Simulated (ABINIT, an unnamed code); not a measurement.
# Li2HN (R3m): one start, several treatments of the self-energy, part 2 of 2

How much does the gap of Li2HN (R3m) depend on the approximation to the self-energy?

ABINIT 10.8.3.22 (patched build); PBEsol and many-body steps on it, plane waves. Known limits of the many-body steps: not at the basis limit; coarse k mesh.

So far. Step 6 (G0W0, Hybertsen-Louie plasmon pole): Against G0W0 in ABINIT (4×4×4 mesh, 37 bands, screening to 114.3 eV, Godby-Needs plasmon pole), the gap moves by +0.224 eV. Step 7 (One-shot COHSEX): Against G0W0 in ABINIT (4×4×4 mesh, 37 bands, screening to 114.3 eV, Godby-Needs plasmon pole), the gap moves by +1.528 eV.

## 8. One-shot Hartree-Fock

This step: one-shot Hartree-Fock on PBEsol, plane waves, norm-conserving pseudopotentials.

run.abi reads:

```
acell 3*1.0 Angstrom
rprim 
  1.801550854310 1.040125870694 3.032341226900
  -1.801550854310 1.040125870694 3.032341226900
  0.000000000000 -2.080251741389 3.032341226900
ntypat 3
znucl 3 1 7
natom 4
typat 1 1 2 3
xred 
  0.282210000000 0.282210000000 0.282210000000
  0.747246000000 0.747246000000 0.747246000000
  0.088517000000 0.088517000000 0.088517000000
  0.975026000000 0.975026000000 0.975026000000
pp_dirpath "pseudos"
pseudos "Li.upf, H.upf, N.upf"
ecut 36
ngkpt 4 4 4
nshiftk 1
shiftk 0 0 0
kptopt 1
chksymbreak 0
istwfk *1
occopt 1
irdwfk 1
optdriver 4
nband 10
gwcalctyp 5
ecutsigx 36
symsigma 1
nkptgw 1
kptgw 
  0.0000000000 0.0000000000 0.0000000000
bdgw 
  5 8
ixc_sigma 40
indata_prefix "in"
outdata_prefix "out"
tmpdata_prefix "tmp"
```

Launch:

```console
> abinit run.abi > log
```

Numbers of over 12 decimals in the logs are rounded to 6 here.

Output:

```text
.Version 10.8.3.22 of ABINIT. v10.8.2 released Aug 2026.

 Symmetries : space group R3 m (#160); Bravais hR (rhombohedral)
[... echo of the input left out ...]
== DATASET  1 ==================================================================
-   mpi_nproc: 1, omp_nthreads: -1 (-1 if OMP is not activated)

--- !DatasetInfo
iteration_state: {dtset: 1, }
dimensions: {natom: 4, nkpt: 13, mband: 10, nsppol: 1, nspinor: 1, nspden: 1, mpw: 2393, }
cutoff_energies: {ecut:  36.0, pawecutdg:  -1.0, }
[...]
6   1.344 -15.942 -19.982   0.000   1.000   0.000 -19.982  -4.040  -2.696
        7   3.753 -10.253  -5.816   0.000   1.000   0.000  -5.816   4.437   8.189
        8   8.129  -9.332  -4.079   0.000   1.000   0.000  -4.079   5.252  13.381

== END DATASET(S) ==============================================================
================================================================================

 -outvars: echo values of variables after computation  --------
           etotal      0.0000000000E+00
            nband          10
             nkpt          13
          spgroup         160
 [... the other variables as echoed above ...]

 Calculation completed.
```

This step gave:

| Property | Result |
| --- | --- |
| quasiparticle gap on the points computed | 10.88 eV |
| starting gap on the mesh | 2.408 eV |
| k of the valence top | 0, 0, 0 |
| k of the conduction bottom | 0, 0, 0 |
| least direct quasiparticle gap on the computed points | 10.88 eV |

Against G0W0 in ABINIT (4×4×4 mesh, 37 bands, screening to 114.3 eV, Godby-Needs plasmon pole), the gap moves by +6.949 eV.

## 9. Screening, 4×4×4 mesh, 37 bands, screening to 114.3 eV

This step: RPA screening on PBEsol, plane waves, norm-conserving pseudopotentials.

Edit run.abi of step 8 so:

```diff
@@ -25,13 +25,14 @@
 irdwfk 1
-optdriver 4
-nband 10
-gwcalctyp 5
-ecutsigx 36
-symsigma 1
-nkptgw 1
-kptgw 
-  0.0000000000 0.0000000000 0.0000000000
-bdgw 
-  5 8
-ixc_sigma 40
+optdriver 3
+nband 37
+ecuteps 4.2
+inclvkb 2
+awtr 1
+symchi 1
+gwcalctyp 2
+nfreqre 16
+freqremax 40 eV
+nfreqim 8
+spmeth 1
+nomegasf 120
 indata_prefix "in"
```

Launch:

```console
> abinit run.abi > log
```

Output:

```text
.Version 10.8.3.22 of ABINIT. v10.8.2 released Aug 2026.

 Symmetries : space group R3 m (#160); Bravais hR (rhombohedral)
[... echo of the input left out ...]
== DATASET  1 ==================================================================
-   mpi_nproc: 1, omp_nthreads: -1 (-1 if OMP is not activated)

--- !DatasetInfo
iteration_state: {dtset: 1, }
dimensions: {natom: 4, nkpt: 13, mband: 37, nsppol: 1, nspinor: 1, nspden: 1, mpw: 2393, }
cutoff_energies: {ecut:  36.0, pawecutdg:  -1.0, }
electrons: {nelect:   1.20000000E+01, charge:   0.00000000E+00, occopt:   1.00000000E+00, tsmear:   1.00000000E-02, }

 SCREENING: Calculation of the susceptibility and dielectric matrices

 Based on a program developped by R.W. Godby, V. Olevano, G. Onida, and L. Reining.
 Incorporated in ABINIT by V. Olevano, G.-M. Rignanese, and M. Torrent.
.Using double precision arithmetic ; gwpc =  8

[... cell and pseudopotentials left out ...]
--------------------------------------------------------------------------------

 ==== K-mesh for the wavefunctions ====
 Number of points in the irreducible wedge :    13
[... list of points left out ...]
 Together with  6 symmetry operations and time-reversal symmetry
 yields    64 points in the full Brillouin Zone.

 ==== Q-mesh for the screening function ====
 Number of points in the irreducible wedge :    13
[... list of points left out ...]
 Together with  6 symmetry operations and time-reversal symmetry
 yields    64 points in the full Brillouin Zone.

 setmesh: FFT mesh size selected  =    25x   25x   25
          total number of points  =        15625

 vcoul_init : cutoff-mode = AUXILIARY_FUNCTION
 q-points for optical limit:   1
     1)      0.000010    0.000020    0.000030

- screening: taking advantage of time-reversal symmetry
- Maximum band index for partially occupied states nbvw = 6
- Remaining bands to be divided among processors   nbcw = 31
- Number of bands treated by each node ~31

 Number of electrons calculated from density =   12.0000; Expected =   12.0000
 average of density, n =  0.052158
 r_s =    1.6603
 omega_plasma =   22.0301 [eV]

 calculating chi0 at frequencies [eV] :
  1    0.000000E+00    0.000000E+00
  2    2.666667E+00    0.000000E+00
  3    5.333333E+00    0.000000E+00
[...]
23    0.000000E+00    5.610691E+01
 24    0.000000E+00    7.899913E+01

--------------------------------------------------------------------------------
  q-point number  1        q = ( 0.000000, 0.000000, 0.000000) [r.l.u.]
--------------------------------------------------------------------------------
[... chi0 elements left out ...]
  [... further frequencies ...]

 No. of calculated frequencies >  15, stop printing
 For q-point:  0.000010 0.000020 0.000030
  dielectric constant =   3.6499
  dielectric constant without local fields =   4.1714

  Average fulfillment of the sum rule on Im[epsilon] for q-point    1 :     50.84  [%]
[... wings left out ...]
  q-point number  2        q = ( 0.250000, 0.000000, 0.000000) [r.l.u.]
--------------------------------------------------------------------------------
[... chi0 elements left out ...]
  [... further frequencies ...]

 No. of calculated frequencies >  15, stop printing
  Average fulfillment of the sum rule on Im[epsilon] for q-point    2 :     68.57  [%]

 [... 11 further q-points ...]
```

This step gave:

- ε∞ with local fields, on this mesh, along the program's q direction: 3.650
- the same without local fields: 4.171
- plasma frequency: 22.03 eV
- plane waves in the screening matrix: 101

## 10. G0W0, contour deformation

This step: G0W0 on PBEsol, plane waves, norm-conserving pseudopotentials.

Edit run.abi of step 9 so:

```diff
@@ -25,14 +25,14 @@
 irdwfk 1
-optdriver 3
+optdriver 4
 nband 37
+gwcalctyp 2
+ecutsigx 36
+symsigma 1
+nkptgw 1
+kptgw 
+  0.0000000000 0.0000000000 0.0000000000
+bdgw 
+  5 8
 ecuteps 4.2
-inclvkb 2
-awtr 1
-symchi 1
-gwcalctyp 2
-nfreqre 16
-freqremax 40 eV
-nfreqim 8
-spmeth 1
-nomegasf 120
+irdscr 1
 indata_prefix "in"
```

Launch:

```console
> abinit run.abi > log
```

Output:

```text
.Version 10.8.3.22 of ABINIT. v10.8.2 released Aug 2026.

 Symmetries : space group R3 m (#160); Bravais hR (rhombohedral)
[... echo of the input left out ...]
== DATASET  1 ==================================================================
-   mpi_nproc: 1, omp_nthreads: -1 (-1 if OMP is not activated)

--- !DatasetInfo
iteration_state: {dtset: 1, }
dimensions: {natom: 4, nkpt: 13, mband: 37, nsppol: 1, nspinor: 1, nspden: 1, mpw: 2393, }
cutoff_energies: {ecut:  36.0, pawecutdg:  -1.0, }
[...]
6   1.344 -15.942 -19.982   3.273   0.751  -0.332 -16.518  -0.576   0.768
[...]
8   8.129  -9.332  -4.079  -3.678   0.799  -0.252  -8.074   1.257   9.386
        8   0.000   0.000   0.000  -0.002   0.000   0.000  -0.002  -0.002  -0.002

== END DATASET(S) ==============================================================
================================================================================

 -outvars: echo values of variables after computation  --------
           etotal      0.0000000000E+00
            nband          37
             nkpt          13
          spgroup         160
 [... the other variables as echoed above ...]

 Calculation completed.
```

Numbers from this step:

```
G0W0 gap on the points computed              : 3.969 eV
starting gap on the mesh                     : 2.408 eV
k of the valence top                         : 0, 0, 0
k of the conduction bottom                   : 0, 0, 0
least direct G0W0 gap on the computed points : 3.969 eV
```

Against G0W0 in ABINIT (4×4×4 mesh, 37 bands, screening to 114.3 eV, Godby-Needs plasmon pole), the gap moves by +0.033 eV.

## 11. The runs together

| run | mesh | bands | screening cutoff (eV) | DFT gap (eV) | gap on the mesh (eV) | direct (eV) | ε∞ used |
| --- | --- | --- | --- | --- | --- | --- | --- |
| G0W0, Godby-Needs plasmon pole | 4×4×4 | 37 | 114.3 | 2.408 | 3.936 | 3.936 | 3.63 |
| G0W0, von der Linden-Horsch plasmon pole | 4×4×4 | 37 | 114.3 | 2.408 | 4.018 | 4.018 | 3.63 |
| G0W0, Hybertsen-Louie plasmon pole | 4×4×4 | 37 | 114.3 | 2.408 | 4.160 | 4.160 | 3.63 |
| one-shot COHSEX | 4×4×4 | 37 | 114.3 | 2.408 | 5.464 | 5.464 | 3.63 |
| one-shot Hartree-Fock | 4×4×4 | - | - | 2.408 | 10.885 | 10.885 | - |
| G0W0, contour deformation | 4×4×4 | 37 | 114.3 | 2.408 | 3.969 | 3.969 | 3.65 |

## 12. Summary of results

```
G0W0, Godby-Needs plasmon pole           : 3.936 eV
G0W0, von der Linden-Horsch plasmon pole : 4.018 eV
G0W0, Hybertsen-Louie plasmon pole       : 4.160 eV
one-shot COHSEX                          : 5.464 eV
one-shot Hartree-Fock                    : 10.885 eV
G0W0, contour deformation                : 3.969 eV
known limits                             : not at the basis limit; coarse k mesh
```

What this shows: G0W0, von der Linden-Horsch plasmon pole: +0.082 eV against G0W0, Godby-Needs plasmon pole. G0W0, Hybertsen-Louie plasmon pole: +0.224 eV against G0W0, Godby-Needs plasmon pole. One-shot COHSEX: +1.528 eV against G0W0, Godby-Needs plasmon pole. One-shot Hartree-Fock: +6.949 eV against G0W0, Godby-Needs plasmon pole. G0W0, contour deformation: +0.033 eV against G0W0, Godby-Needs plasmon pole. Bare exchange alone opens the gap to 10.88 eV; against G0W0, correlation takes back 6.95 eV. Static COHSEX lies above G0W0: it lacks the factor Z and overstates the Coulomb hole of the filled states. Bands and cutoff are finite, so the gap is not at the basis limit. The miss can reach some tenths of an eV and take either sign; the mesh is an error of its own. In the G0W0 runs levels were corrected at 1 k point alone, so a gap called «on the mesh» is the least over those, and an edge elsewhere would be missed. The 4×4×4 mesh is coarse for this cell, which bears on the long-range parts of exchange and screening.

[Paths, hosts, dates, memory and timing lines, banners, echoed tables and standing remarks are left out of the program output.]

[Logs are printed without paths, hosts, clocks, repeated set-up lines and the standing remarks that a program may print on its own settings, such as how far it seeks lower states.]

[Runs of the session that timed out or met a known fault of the program may be left out.]

[Hosts, paths, dates, database ids (printed as entryN), source tags and the programs' standing remarks are cut or masked in the printed files.]

[G0W0 gaps are taken among the corrected bands and points alone; a level outside them can change the order at an edge.]

[Where the unnamed code stands beside ABINIT at settings called matched, ABINIT's density can come from a denser mesh and the files from another edition; pairs whose starting gaps differed by over 0.03 eV were left out, so agreement reads better than it is.]
